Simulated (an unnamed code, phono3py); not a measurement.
Entries from a set of simulations; values are calculated unless marked as measured.

```cif
data_ceo2
_symmetry_space_group_name_H-M 'Fm-3m'
_symmetry_Int_Tables_number 225
_cell_length_a 5.3980
_cell_length_b 5.3980
_cell_length_c 5.3980
_cell_angle_alpha 90.000
_cell_angle_beta 90.000
_cell_angle_gamma 90.000
_cell_volume 157.29
loop_
_atom_site_label
_atom_site_type_symbol
_atom_site_symmetry_multiplicity
_atom_site_Wyckoff_symbol
_atom_site_fract_x
_atom_site_fract_y
_atom_site_fract_z
_atom_site_occupancy
Ce1 Ce 4 a 0.00000 0.00000 0.00000 1
O1 O 8 c 0.25000 0.75000 0.75000 1
_calc_subject 'Scattering channels in CeO2 (Fm-3m), one at a time'
_calc_method 'DFT PBEsol, scalar-relativistic, plane waves, PAW; phono3py on the unnamed code's force constants (and 1 further level or step)'
_calc_program 'phono3py 4.10.0 and the unnamed code'
_calc_settings_of_one_run 'third order supercell 3×3×3, 6×6×6 supercell, pair cutoff 2.849 Å, dipole term on, q-mesh of the transport sums 19×19×19, isotopes natural, solver RTA, delta function tetrahedron'
_calc_cost '19 runs, 39 min in all on 16 threads of Arm Neoverse N1, shared host (the runs of this entry)'
_calc_notes 'The last step of the mesh series (23 to 29) moves κ at 300 K by +1.9 %, while the coarsest mesh gives 70 % of the densest value. A measured thermal conductivity near room temperature is 10.8 W/m/K (arXiv:1611.05481); the calculated 15.6 W/m/K differs by +44 %. Four-phonon, defect and boundary scattering, which are left out, would lower the calculated value; thermal expansion is left out too.'
_calc_kappa_at_300_k_rta_natural_isotopes_mesh_19x19x19 '15.8 W/m/K'
_calc_kappa_at_300_k_rta_pure_mesh_19x19x19 '15.8 W/m/K'
_calc_kappa_at_300_k_lbte_mesh_15x15x15 '15.6 W/m/K'
_calc_kappa_at_300_k_with_coherences_mesh_19x19x19 '16.2 W/m/K'
_calc_kappa_at_300_k_no_dipole_term_mesh_19x19x19 '16.1 W/m/K'
```

[Logs are printed without paths, hosts, clocks, repeated set-up lines and the standing remarks that a program may print on its own settings, such as how far it seeks lower states.]

[Hosts, paths, dates, database ids (printed as entryN), source tags and the programs' standing remarks are cut or masked in the printed files.]

[A step with changed settings may run another functional than the one named; its input shows which.]
